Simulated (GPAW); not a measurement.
# K2S: accuracy against cost in an optics calculation

Aim: the cheapest settings that give the static response of K2S within 1 % of the best run.

Calculated with GPAW 26.7.0; DFT, PBE, plane-wave PAW (GPAW data sets), scalar-relativistic, RPA, optical limit.

Most raw output is cut from this account.

## 1. The structure

Symmetry: Fm-3m, No. 225, cubic system. The conventional cell has a = 7.391 Å, b = 7.391 Å, c = 7.391 Å, α = 90.00°, β = 90.00°, γ = 90.00°. K has 4 S at 3.20 Å nearest. Nearest to S lie 8 K at 3.20 Å. Farther neighbours and most contacts between anions are not listed.

## 2. Ground state

The self-consistent density comes first; it also tells whether there is a gap, which decides the occupations and the need for a Drude term.

Contents of gs.py:

```python
from ase import Atoms
from ase.dft.bandgap import bandgap
from gpaw import GPAW, PW, FermiDirac

atoms = Atoms(['K', 'K', 'S'],
              cell=[[0.000000000000, 3.695500000000, 3.695500000000],
                    [3.695500000000, 0.000000000000, 3.695500000000],
                    [3.695500000000, 3.695500000000, 0.000000000000]],
              scaled_positions=[[0.750000000000, 0.750000000000, 0.750000000000],
                                [0.250000000000, 0.250000000000, 0.250000000000],
                                [0.000000000000, 0.000000000000, 0.000000000000]],
              pbc=[True, True, True])
atoms.calc = GPAW(mode=PW(500), xc='PBE', kpts={'size': (5, 5, 5), 'gamma': True},
                  occupations=FermiDirac(0.05), maxiter=150, txt='gs.txt')
print('energy (eV)', atoms.get_potential_energy())
print('Fermi level (eV)', atoms.calc.get_fermi_level())
print('valence electrons', atoms.calc.get_number_of_electrons())
print('gap (eV)', bandgap(atoms.calc, output=None)[0])
print('direct gap (eV)', bandgap(atoms.calc, direct=True, output=None)[0])
atoms.calc.write('gs.gpw')
```

Started as:

```
$ OMP_NUM_THREADS=1 python gs.py
```

Run time: 13 s. Hardware: 1 thread of Arm Neoverse N1, shared host; peak memory 0.15 GiB.

There is a gap, 2.41 eV on this mesh (points off the mesh can give less), so no carriers' term is needed.

## 3. Bands for the response

At the fixed density, many empty bands are solved on the mesh of the response, since the spectrum sums over them.

Contents of nscf.py:

```python
from ase.dft.bandgap import bandgap
from gpaw import GPAW, FermiDirac

calc = GPAW('gs.gpw').fixed_density(kpts={'size': (8, 8, 8), 'gamma': True}, nbands=95, convergence={'bands': 89},
                                    occupations=FermiDirac(0.001), txt='nscf.txt')
print('gap (eV)', bandgap(calc, output=None)[0])
print('direct gap (eV)', bandgap(calc, direct=True, output=None)[0])
print('top band over the Fermi level (eV)', min(calc.get_eigenvalues(kpt=k)[88] for k in range(len(calc.get_ibz_k_points()))) - calc.get_fermi_level())
calc.write('full.gpw', mode='all')
```

Started as:

```
$ OMP_NUM_THREADS=1 python nscf.py
```

Wall time 6.9 min (1 thread); peak memory 0.29 GiB.

## 4. Dielectric function, RPA

Local fields let the induced charge screen the field inside the cell, which as a rule lowers ε, most along directions where the density is uneven.

Contents of df.py:

```python
from gpaw.response.df import DielectricFunction

df = DielectricFunction('full.gpw', frequencies={'type': 'nonlinear', 'domega0': 0.03, 'omega2': 8},
                        ecut=60,
                        eta=0.15,
                        nbands=89,
                        txt='df.txt')
for direction in ['x']:
    df.get_dielectric_function(xc='RPA', direction=direction, filename=f'df_{direction}.csv')
```

Started as:

```
$ OMP_NUM_THREADS=1 python df.py
```

Elapsed: 50 s, on 1 thread; peak memory 0.53 GiB.

Values under the direct gap are tails of Lorentzian lines. Im ε, E ∥ x against photon energy; read off at these points:

```csv
photon energy (eV),"Im ε, E ∥ x"
0.00,0
0.50,0.00901
1.00,0.0199
1.50,0.0360
2.00,0.0688
2.50,0.225
3.00,0.857
3.50,1.32
4.00,2.07
4.33,2.36
4.50,1.94
5.00,0.740
5.50,2.55
5.61,2.68
6.00,2.39
6.50,2.24
7.00,1.29
7.50,1.31
8.00,1.44
8.50,2.07
9.00,2.68
9.50,1.34
10.00,0.784
10.50,0.401
11.00,0.286
11.50,0.571
12.00,0.784
12.50,0.623
13.00,0.536
13.50,0.545
14.00,0.639
14.50,0.604
```

## 5. K-mesh of the sum at mesh points

A plain sum over mesh points converges slowly, because sharp features of the joint density of states are sampled at few places.

Changes to df.py since step 4:

```diff
@@ -5,3 +5,3 @@
                         eta=0.15,
-                        nbands=89,
+                        nbands=60,
                         txt='df.txt')
```

Each run of this series follows a band step on its own mesh, and only the first axis is run.

```csv
k-mesh of the sum at mesh points,"electronic dielectric constant ε∞, mean over x, y and z (by symmetry where fewer were run)",against the last (%),curve against the last (%),time,memory (GiB)
3×3×3,2.895,+3.08,30.7,41 s,0.5
4×4×4,2.822,+0.48,15.1,74 s,0.51
6×6×6,2.804,-0.16,6.6,2.4 min,0.51
8×8×8,2.809,+0.00,0.0,7.8 min,0.53
```

The curve's departure is the area between Im ε of a run and of the last, over the area under the last, as far as both reach. Times are for 1 thread of Arm Neoverse N1, shared host, the bands' step included.

The Im ε has structure finer than the step of the table below, so its rows give means over 0.5 eV, whole bins alone (the curve runs from 0 to 15.0 eV). Peaks (eV: height): 3×3×3 2.62: 1.83, 4.11: 3.84, 6.02: 3.02, 6.76: 2.82, 8.64: 3.04, 11.94: 1.24; 6×6×6 3.18: 1.23, 4.38: 2.37, 5.56: 2.82, 6.18: 2.68, 8.96: 2.72, 11.87: 0.767; 8×8×8 4.33: 2.36, 5.61: 2.68, 8.96: 2.70, 12.02: 0.786.

The runs together. Table of Im ε by photon energy; means over each step:

```csv
photon energy (eV),3×3×3,6×6×6,8×8×8
0.5,0.0119,0.00910,0.00908
1.0,0.0276,0.0202,0.0201
1.5,0.0571,0.0370,0.0367
2.0,0.163,0.0747,0.0718
2.5,1.12,0.266,0.240
3.0,0.452,0.788,0.749
3.5,0.508,1.04,1.21
4.0,2.70,2.00,1.89
4.5,2.09,1.77,1.82
5.0,0.645,0.901,0.866
5.5,1.82,2.35,2.34
6.0,2.54,2.45,2.44
6.5,2.14,2.21,2.24
7.0,1.65,1.40,1.42
7.5,1.14,1.36,1.35
8.0,1.86,1.48,1.48
8.5,2.48,2.03,2.06
9.0,1.77,2.44,2.46
9.5,1.22,1.48,1.42
10.0,0.928,0.809,0.812
10.5,0.399,0.390,0.423
11.0,0.508,0.348,0.316
11.5,0.673,0.566,0.558
12.0,1.06,0.696,0.743
12.5,0.348,0.662,0.629
13.0,0.257,0.521,0.549
13.5,0.430,0.576,0.570
14.0,0.654,0.651,0.635
14.5,0.890,0.592,0.633
```

From 4×4×4 on, the result stays within 1 % of the last run, at 16 % of its time. The curve still moves by 7 % between the last two runs.

## 6. Number of bands

Each empty band adds transitions at higher energy and a little to the static response.

Changes to df.py since step 5:

```diff
@@ -5,3 +5,3 @@
                         eta=0.15,
-                        nbands=60,
+                        nbands=18,
                         txt='df.txt')
```

The other runs of the series differ from it in this setting alone.

```csv
number of bands,"electronic dielectric constant ε∞, mean over x, y and z (by symmetry where fewer were run)",against the last (%),time,memory (GiB)
18 bands,2.476,-11.85,7.2 min,0.46
24 bands,2.727,-2.89,7.2 min,0.47
35 bands,2.783,-0.90,7.3 min,0.47
58 bands,2.803,-0.22,7.5 min,0.51
89 bands,2.809,+0.00,7.8 min,0.53
```

Times are for 1 thread of Arm Neoverse N1, shared host, the bands' step included.

The runs together. Im ε against photon energy; read off at these points:

```csv
photon energy (eV),18 bands,35 bands,89 bands
0.0,0,0,0
0.1,0.00173,0.00173,0.00175
0.2,0.00348,0.00346,0.00351
0.3,0.00526,0.00523,0.00530
0.4,0.00707,0.00703,0.00713
0.5,0.00894,0.00889,0.00901
0.6,0.0109,0.0108,0.0110
0.7,0.0129,0.0128,0.0130
0.8,0.0150,0.0150,0.0152
0.9,0.0173,0.0172,0.0174
1.0,0.0197,0.0196,0.0199
1.1,0.0224,0.0222,0.0225
1.2,0.0252,0.0251,0.0254
1.3,0.0284,0.0282,0.0286
1.4,0.0319,0.0317,0.0321
1.5,0.0358,0.0356,0.0360
1.6,0.0403,0.0401,0.0406
1.7,0.0456,0.0452,0.0458
1.8,0.0517,0.0514,0.0520
1.9,0.0592,0.0588,0.0595
2.0,0.0685,0.0680,0.0688
2.1,0.0805,0.0799,0.0808
2.2,0.0968,0.0961,0.0971
2.3,0.121,0.120,0.121
2.4,0.159,0.158,0.160
2.5,0.224,0.223,0.225
2.6,0.303,0.302,0.305
2.7,0.377,0.376,0.379
2.8,0.545,0.543,0.549
2.9,0.789,0.785,0.792
3.0,0.857,0.852,0.857
3.1,0.770,0.764,0.769
3.2,0.776,0.770,0.777
3.3,0.925,0.918,0.926
3.4,1.08,1.07,1.08
3.5,1.32,1.31,1.32
3.6,1.43,1.41,1.42
3.7,1.30,1.29,1.30
3.8,1.34,1.34,1.35
3.9,1.67,1.67,1.69
4.0,2.06,2.05,2.07
4.1,2.12,2.12,2.14
```

From 35 bands on, the result stays within 1 % of the last run, at 94 % of its time.

## 7. Local-field cutoff

This series holds local fields. The dielectric matrix grows with this cutoff, and its cost grows faster.

Contents of df.py:

```python
from gpaw.response.df import DielectricFunction

df = DielectricFunction('full.gpw', frequencies={'type': 'nonlinear', 'domega0': 0.03, 'omega2': 8},
                        ecut=10,
                        eta=0.15,
                        nbands=89,
                        txt='df.txt')
for direction in ['x']:
    df.get_dielectric_function(xc='RPA', direction=direction, filename=f'df_{direction}.csv')
```

The other runs of the series differ from it in this setting alone.

```csv
local-field cutoff,"electronic dielectric constant ε∞, mean over x, y and z (by symmetry where fewer were run)",against the last (%),main peak (eV),curve against the last (%),time,memory (GiB)
10 eV,2.958,+5.41,5.56,12.7,7.6 min,0.24
20 eV,2.958,+5.41,8.93,11.6,7.6 min,0.25
40 eV,2.835,+1.04,8.97,2.3,7.7 min,0.29
60 eV,2.809,+0.11,8.98,0.6,7.8 min,0.53
100 eV,2.806,+0.02,8.98,0.2,8.3 min,1.8
150 eV,2.806,+0.00,8.98,0.0,9.4 min,4.1
```

Times are for 1 thread of Arm Neoverse N1, shared host, the bands' step included.

The runs together. Table of Im ε by photon energy; read off at these points:

```csv
photon energy (eV),10 eV,60 eV,150 eV
0.00,0,0,0
0.50,0.00922,0.00901,0.00899
1.00,0.0203,0.0199,0.0198
1.50,0.0369,0.0360,0.0360
2.00,0.0705,0.0688,0.0686
2.50,0.233,0.225,0.224
3.00,0.886,0.857,0.853
3.50,1.36,1.32,1.31
4.00,2.01,2.07,2.07
4.33,2.16,2.36,2.36
4.50,1.73,1.94,1.94
5.00,0.777,0.740,0.737
5.50,2.82,2.55,2.55
5.56,2.86,2.65,2.65
5.61,2.85,2.68,2.68
6.00,2.51,2.39,2.39
6.50,2.22,2.24,2.25
7.00,1.33,1.29,1.29
7.50,1.55,1.31,1.30
8.00,1.82,1.44,1.42
8.50,2.73,2.07,2.06
8.58,2.85,2.25,2.24
9.00,2.30,2.68,2.68
9.50,0.989,1.34,1.36
10.00,0.588,0.784,0.798
10.50,0.364,0.401,0.403
11.00,0.310,0.286,0.285
11.50,0.662,0.571,0.567
12.00,0.859,0.784,0.783
12.50,0.646,0.623,0.623
13.00,0.637,0.536,0.531
13.50,0.765,0.545,0.531
13.69,0.876,0.625,0.604
14.00,0.754,0.639,0.645
14.50,0.708,0.604,0.603
```

From 60 eV on, the result stays within 1 % of the last run, at 82 % of its time. The whole curve is within 5 % from 40 eV on.

## 8. Summary of results

```
k-mesh of the sum at mesh points : 4×4×4 (2.822, 74 s)
number of bands                  : 35 bands (2.783, 7.3 min)
local-field cutoff               : 60 eV (2.809, 7.8 min)
```

In words: Settings that hold the static response within 1 %: number of bands: 35 bands; local-field cutoff: 60 eV; k-mesh of the sum at mesh points: 4×4×4. The static response is most sensitive to the number of bands, where the cheapest run is off by 11.8 %. For the whole curve within 5 %: local-field cutoff: 40 eV. Converging each setting alone doesn't prove that they hold together. Convergence concerns the numerics only. Excitons and phonon-assisted transitions are missing; PBE gaps are as a rule too small, which pulls the onset down and ε∞ up. The sum runs over mesh points, so small or evenly spaced maxima can still be ripples of the mesh.

[Machine, clock and banner lines and Python warnings are left out of the logs.]

[Logs are printed without paths, hosts, clocks, repeated set-up lines and the standing remarks that a program may print on its own settings, such as how far it seeks lower states.]

[Hosts, paths, dates, database ids (printed as entryN), source tags and the programs' standing remarks are cut or masked in the printed files.]
